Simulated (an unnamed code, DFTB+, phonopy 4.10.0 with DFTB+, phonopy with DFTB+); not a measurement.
# Lithium (Im-3m): cheap methods against DFT phonons, part 2 of 2

Wanted: phonons of Lithium (Im-3m) from tight binding beside DFT, with their cost.

unnamed code; DFT LDA, scalar-relativistic, plane waves, PAW (first level; the others are named where they enter).

So far, highest frequency (cm⁻¹): step 6 (reference phonons by linear response, LDA) 344; step 8 (force constants by phonopy, DFTB+ GFN1-xTB) 205; step 12 (from forces to phonons, DFTB+ GFN1-xTB (own cell)) 82.9.

### 15. From forces to phonons, DFTB+ GFN2-xTB

phonons.py

```python
import numpy as np
import phonopy

ph = phonopy.load('phonopy_disp.yaml', produce_fc=False, is_nac=False)
f = np.load('forces.npy')
ph.forces = f - f.mean(axis=1, keepdims=True)
ph.produce_force_constants()
ph.symmetrize_force_constants()
ph.run_mesh([4, 4, 4], is_gamma_center=True)
m = ph.get_mesh_dict()
for q, w, x in zip(m['qpoints'], m['weights'], m['frequencies']):
    print('q', np.round(q, 4), 'weight', w, 'THz', np.round(x, 3))
ph.run_mesh([15, 15, 15], is_gamma_center=True)
ph.run_thermal_properties(temperatures=[100, 300], cutoff_frequency=0.05)
for t, F, S, C in zip(*ph.thermal_properties.thermal_properties):
    print(f'T {t:.0f} K  F {F:.3f} kJ/mol  S {S:.3f} J/K/mol  Cv {C:.3f} J/K/mol')
```

The run is started by

```bash
$ python phonons.py
```

Numbers from this step:

```yaml
share_of_modes_beyond_3i_cm_minus1_on_the_dense_interpolated_mesh: 0.0527
lowest_frequency_on_the_path: -92.89 cm⁻¹
lowest_mode_on_the_q_mesh_acoustic_ones_at_the_zone_centre_apart: -92.89 cm⁻¹
```

Frequencies (cm⁻¹) at each irreducible wavevector; negative means imaginary. Frequencies by wavevector:

| q (fractions) | star | mode 1 | mode 2 | mode 3 |
| --- | --- | --- | --- | --- |
| 0 0 0 | 1 | 0 | 0 | 0 |
| 0.25 0 0 | 12 | -59.47 | 159.5 | 220.7 |
| -0.5 0 0 | 6 | -92.89 | 218.9 | 292.1 |
| 0.5 0.25 0 | 24 | 84.75 | 206.2 | 275.4 |
| 0.25 0.25 0.25 | 6 | 193.2 | 200.9 | 200.9 |
| -0.5 0.25 0.25 | 12 | 204.9 | 249.4 | 295.8 |
| 0.25 -0.25 0.25 | 2 | 204.7 | 204.7 | 204.7 |
| -0.5 -0.5 -0.5 | 1 | 285.4 | 285.4 | 285.4 |

Phonopy, no LO-TO term. Phonon branches along the path, in cm⁻¹:

| point | branch 1 | branch 2 | branch 3 |
| --- | --- | --- | --- |
| Γ | 0 | 0 | 0 |
| halfway | 193 | 201 | 201 |
| H | 285 | 285 | 285 |
| halfway | 205 | 249 | 296 |
| N | -93 | 219 | 292 |
| halfway | -60 | 160 | 221 |
| Γ | 0 | 0 | 0 |
| halfway | 105 | 105 | 259 |
| P | 205 | 205 | 205 |
| halfway | 160 | 273 | 273 |
| H | 285 | 285 | 285 |
| jump to P | 205 | 205 | 205 |
| halfway | 76 | 213 | 270 |
| N | -93 | 219 | 292 |

The thermal lines of the log leave the imaginary modes out and are not taken as results.

The top of the spectrum, reached at another wavevector, goes from 344 cm⁻¹ in the first level to 296 cm⁻¹ in the same cell, which was relaxed with LDA and not with GFN2-xTB. An imaginary mode of 93i cm⁻¹ appears.

### 16. Side by side: unnamed-code LDA and DFTB+ GFN2-xTB

Numbers from this step:

```yaml
root_mean_square_difference: 53.69 cm⁻¹
largest_difference: 117.5 cm⁻¹
root_mean_square_difference_on_the_path: 54.2 cm⁻¹
largest_difference_on_the_path: 166.8 cm⁻¹
```

The 12 of 21 modes that differ most. Frequencies side by side:

| q (reciprocal lattice) | mode | unnamed-code LDA (cm⁻¹) | DFTB+ GFN2-xTB (cm⁻¹) |
| --- | --- | --- | --- |
| 0 0 0.25 | 1 | 23.54 | -59.47 |
| 0 0 -0.5 | 1 | 24.61 | -92.89 |
| 0 0 -0.5 | 3 | 332.2 | 292.1 |
| 0 0.25 -0.5 | 1 | 127.5 | 84.75 |
| 0 0.25 -0.5 | 2 | 258.9 | 206.2 |
| 0.25 0.25 -0.5 | 2 | 291.4 | 249.4 |
| 0.25 -0.25 0.25 | 1 | 274 | 204.7 |
| 0.25 -0.25 0.25 | 2 | 274 | 204.7 |
| 0.25 -0.25 0.25 | 3 | 274 | 204.7 |
| -0.5 -0.5 -0.5 | 1 | 343.5 | 285.4 |
| -0.5 -0.5 -0.5 | 2 | 343.5 | 285.4 |
| -0.5 -0.5 -0.5 | 3 | 343.5 | 285.4 |

Lines: unnamed-code LDA. Phonon branches along the path, in cm⁻¹:

| point | branch 1 | branch 2 | branch 3 |
| --- | --- | --- | --- |
| Γ | 0 | 0 | 0 |
| halfway | 220 | 231 | 231 |
| H | 344 | 344 | 344 |
| halfway | 224 | 291 | 324 |
| N | 25 | 180 | 332 |
| halfway | 24 | 132 | 234 |
| Γ | 0 | 0 | 0 |
| halfway | 148 | 148 | 264 |
| P | 274 | 274 | 274 |
| halfway | 169 | 316 | 316 |
| H | 344 | 344 | 344 |
| P | 274 | 274 | 274 |
| halfway | 168 | 241 | 329 |
| N | 25 | 180 | 332 |

The same for DFTB+ GFN2-xTB:

| point | branch 1 | branch 2 | branch 3 |
| --- | --- | --- | --- |
| Γ | 0 | 0 | 0 |
| H | 285 | 285 | 285 |
| N | -93 | 219 | 292 |
| Γ | 0 | 0 | 0 |
| P | 205 | 205 | 205 |
| H | 285 | 285 | 285 |
| P | 205 | 205 | 205 |
| N | -93 | 219 | 292 |

Differences on the mesh leave out the acoustic modes at Γ and count each listed wavevector once.

The largest difference on the solved modes is 117.5 cm⁻¹, 34 % of the first level's highest frequency, between 25 and 93i cm⁻¹ as paired by rank.

### 17. Forces on displaced supercells, DFTB+ IPEA1-xTB

This step: IPEA1-xTB tight binding, periodic (DFTB+ 25.1).

forces.py

```python
import os
import numpy as np
from ase.io import read, write
from ase.units import Rydberg
from ase.calculators.dftb import Dftb
from glob import glob

def calculator(label):
    return Dftb(label=label, directory=label, kpts={'size': (4, 4, 4), 'gamma': True}, Hamiltonian_='xTB', Hamiltonian_Method='IPEA1-xTB', Hamiltonian_SCCTolerance=1e-8, Hamiltonian_MaxSCCIterations=200, Hamiltonian_Filling='Fermi { Temperature [K] = 1160 }', Hamiltonian_Mixer='Broyden { MixingParameter = 0.1 }')

forces = []
for name in sorted(glob('POSCAR-*')):
    atoms = read(name, format='vasp')
    atoms.calc = calculator(name.replace('POSCAR', 'disp'))
    forces.append(atoms.get_forces())
    print(name, 'energy', round(atoms.get_potential_energy(), 6), 'eV  largest force', round(float(abs(forces[-1]).max()), 5), 'eV/A', flush=True)
np.save('forces.npy', np.array(forces))
```

POSCAR

```
Li
 1.0000000000000000
     1.6817515248999999    1.6817515248999999    1.6817515248999999
    -1.6817515248999999    1.6817515248999999    1.6817515248999999
    -1.6817515248999999   -1.6817515248999999    1.6817515248999999
 Li 
   1
Direct
  0.0000000000000000  0.0000000000000000  0.0000000000000000
```

displace.py

```python
import phonopy
from phonopy.interface.calculator import read_crystal_structure, write_supercells_with_displacements
cell, info = read_crystal_structure('POSCAR', interface_mode='vasp')
ph = phonopy.Phonopy(cell, supercell_matrix=[4, 4, 4], primitive_matrix='P')
ph.generate_displacements(distance=0.03)
write_supercells_with_displacements('vasp', ph.supercell, ph.supercells_with_displacements)
ph.save('phonopy_disp.yaml')
print(len(ph.supercells_with_displacements), 'displaced supercells of', len(ph.supercell), 'atoms')
```

The run is started by

```bash
$ python displace.py
$ OMP_NUM_THREADS=2 python forces.py
```

The largest force component is 0.0056 eV/Å.

### 18. From forces to phonons, DFTB+ IPEA1-xTB

phonons.py is that of step 15.

The run is started by

```bash
$ python phonons.py
```

Numbers from this step:

```yaml
share_of_modes_beyond_3i_cm_minus1_on_the_dense_interpolated_mesh: 0.1068
lowest_frequency_on_the_path: -49.19 cm⁻¹
lowest_mode_on_the_q_mesh_acoustic_ones_at_the_zone_centre_apart: -48.99 cm⁻¹
```

Frequencies (cm⁻¹) at each irreducible wavevector; negative means imaginary. Frequencies by wavevector:

| q (fractions) | star | mode 1 | mode 2 | mode 3 |
| --- | --- | --- | --- | --- |
| 0 0 0 | 1 | 0 | 0 | 0 |
| 0.25 0 0 | 12 | -34.78 | 84.95 | 151.9 |
| -0.5 0 0 | 6 | -48.99 | 120.2 | 177.6 |
| 0.5 0.25 0 | 24 | 50.37 | 74.37 | 168.9 |
| 0.25 0.25 0.25 | 6 | 106.7 | 106.7 | 157.8 |
| -0.5 0.25 0.25 | 12 | 105.5 | 117.4 | 155 |
| 0.25 -0.25 0.25 | 2 | 76.8 | 76.8 | 76.8 |
| -0.5 -0.5 -0.5 | 1 | 120.6 | 120.6 | 120.6 |

Phonopy, no LO-TO term. The phonon branches at the labelled points (cm⁻¹):

| point | branch 1 | branch 2 | branch 3 |
| --- | --- | --- | --- |
| Γ | 0 | 0 | 0 |
| halfway | 107 | 107 | 158 |
| H | 121 | 121 | 121 |
| halfway | 106 | 117 | 155 |
| N | -49 | 120 | 178 |
| halfway | -35 | 85 | 152 |
| Γ | 0 | 0 | 0 |
| halfway | -21 | -21 | 177 |
| P | 77 | 77 | 77 |
| halfway | 93 | 132 | 132 |
| H | 121 | 121 | 121 |
| jump to P | 77 | 77 | 77 |
| halfway | -44 | 94 | 151 |
| N | -49 | 120 | 178 |

The thermal lines of the log leave the imaginary modes out and are not taken as results.

The top of the spectrum, reached at another wavevector, goes from 344 cm⁻¹ in the first level to 180 cm⁻¹ in the same cell, which was relaxed with LDA and not with IPEA1-xTB. An imaginary mode of 49i cm⁻¹ appears.

### 19. Side by side: unnamed-code LDA and DFTB+ IPEA1-xTB

Worked out from the results:

```
root-mean-square difference             : 150.8 cm⁻¹
largest difference                      : 222.9 cm⁻¹
root-mean-square difference on the path : 150.9 cm⁻¹
largest difference on the path          : 234.9 cm⁻¹
```

The 12 of 21 modes that differ most. Frequencies side by side:

| q (reciprocal lattice) | mode | unnamed-code LDA (cm⁻¹) | DFTB+ IPEA1-xTB (cm⁻¹) |
| --- | --- | --- | --- |
| 0 0 -0.5 | 3 | 332.2 | 177.6 |
| 0 0.25 -0.5 | 2 | 258.9 | 74.37 |
| 0 0.25 -0.5 | 3 | 311.1 | 168.9 |
| 0.25 0.25 0.25 | 2 | 230.7 | 106.7 |
| 0.25 0.25 -0.5 | 2 | 291.4 | 117.4 |
| 0.25 0.25 -0.5 | 3 | 324.5 | 155 |
| 0.25 -0.25 0.25 | 1 | 274 | 76.8 |
| 0.25 -0.25 0.25 | 2 | 274 | 76.8 |
| 0.25 -0.25 0.25 | 3 | 274 | 76.8 |
| -0.5 -0.5 -0.5 | 1 | 343.5 | 120.6 |
| -0.5 -0.5 -0.5 | 2 | 343.5 | 120.6 |
| -0.5 -0.5 -0.5 | 3 | 343.5 | 120.6 |

Lines: unnamed-code LDA. The phonon branches at the labelled points (cm⁻¹):

| point | branch 1 | branch 2 | branch 3 |
| --- | --- | --- | --- |
| Γ | 0 | 0 | 0 |
| halfway | 220 | 231 | 231 |
| H | 344 | 344 | 344 |
| halfway | 224 | 291 | 324 |
| N | 25 | 180 | 332 |
| halfway | 24 | 132 | 234 |
| Γ | 0 | 0 | 0 |
| halfway | 148 | 148 | 264 |
| P | 274 | 274 | 274 |
| halfway | 169 | 316 | 316 |
| H | 344 | 344 | 344 |
| P | 274 | 274 | 274 |
| halfway | 168 | 241 | 329 |
| N | 25 | 180 | 332 |

The same for DFTB+ IPEA1-xTB:

| point | branch 1 | branch 2 | branch 3 |
| --- | --- | --- | --- |
| Γ | 0 | 0 | 0 |
| H | 121 | 121 | 121 |
| N | -49 | 120 | 178 |
| Γ | 0 | 0 | 0 |
| P | 77 | 77 | 77 |
| H | 121 | 121 | 121 |
| P | 77 | 77 | 77 |
| N | -49 | 120 | 178 |

Differences on the mesh leave out the acoustic modes at Γ and count each listed wavevector once.

The largest difference on the solved modes is 222.9 cm⁻¹, 65 % of the first level's highest frequency, between 344 and 121 cm⁻¹ as paired by rank.

### 20. All levels side by side

Results are set side by side.

No LO-TO term in any row. Ladder, by row:

| level | volume (Å³/atom) | highest (cm⁻¹) | mean of the real modes (cm⁻¹) | deepest imaginary point, path included (cm⁻¹; 0: none) | zero-point energy (eV/cell) | CPU time (s) |
| --- | --- | --- | --- | --- | --- | --- |
| unnamed-code LDA | 19.03 | 343.5 | 220.3 | -21.4 | – | 148.7 |
| DFTB+ GFN1-xTB | 19.03 | 205.4 | 130.6 | -49 | – | – |
| DFTB+ GFN1-xTB (own cell) | 35.56 | 82.9 | 47.4 | -35.1 | – | – |
| DFTB+ GFN2-xTB | 19.03 | 295.8 | 197.6 | -92.9 | – | – |
| DFTB+ IPEA1-xTB | 19.03 | 180.2 | 111.6 | -49.2 | – | – |

The highest mode spans 82.9 to 343.5 cm⁻¹ over the rows.

### 21. Summary of results

```json
{
  "space group after relaxation": "Im-3m",
  "volume per atom": "19.0 Å³",
  "lowest mode on the q mesh (acoustic ones at the zone centre apart) (first level)": "23.5 cm⁻¹",
  "highest frequency, unnamed-code LDA": "343.5 cm⁻¹",
  "highest frequency, DFTB+ GFN1-xTB": "205.4 cm⁻¹",
  "highest frequency, DFTB+ GFN1-xTB (own cell)": "82.9 cm⁻¹",
  "highest frequency, DFTB+ GFN2-xTB": "295.8 cm⁻¹",
  "highest frequency, DFTB+ IPEA1-xTB": "180.2 cm⁻¹"
}
```

In words: In the first level's cell, DFTB+ GFN2-xTB misses unnamed-code LDA by 16 %, and DFTB+ IPEA1-xTB, the farthest, misses it by 44 % of its highest frequency (root mean square). Each in its own relaxed cell, DFTB+ GFN1-xTB misses unnamed-code LDA by 63 % of its highest frequency (root mean square). With unnamed-code LDA, Lithium is stable on the wavevectors solved, and its spectrum reaches 344 cm⁻¹. Imaginary modes count as negative numbers here; near zero a small change of the force constants moves a frequency far, so these shares overstate differences in soft modes and another measure could rank the levels otherwise. Where modes are paired by rank, a crossing of modes can hide larger changes than these shares show. Fitted and semiempirical models are trusted only near the systems that they were fitted to. These are harmonic frequencies at zero temperature: anharmonic shifts and linewidths and thermal expansion are left out. In a metal the frequencies hang on the k mesh and the smearing, most of all near Kohn anomalies.

[Host names and launcher messages were left out of these logs when they were recorded.]

[Logs are printed without paths, hosts, clocks, repeated set-up lines and the standing remarks that a program may print on its own settings, such as how far it seeks lower states.]

[Hosts, paths, dates, database ids (printed as entryN), source tags and the programs' standing remarks are cut or masked in the printed files.]
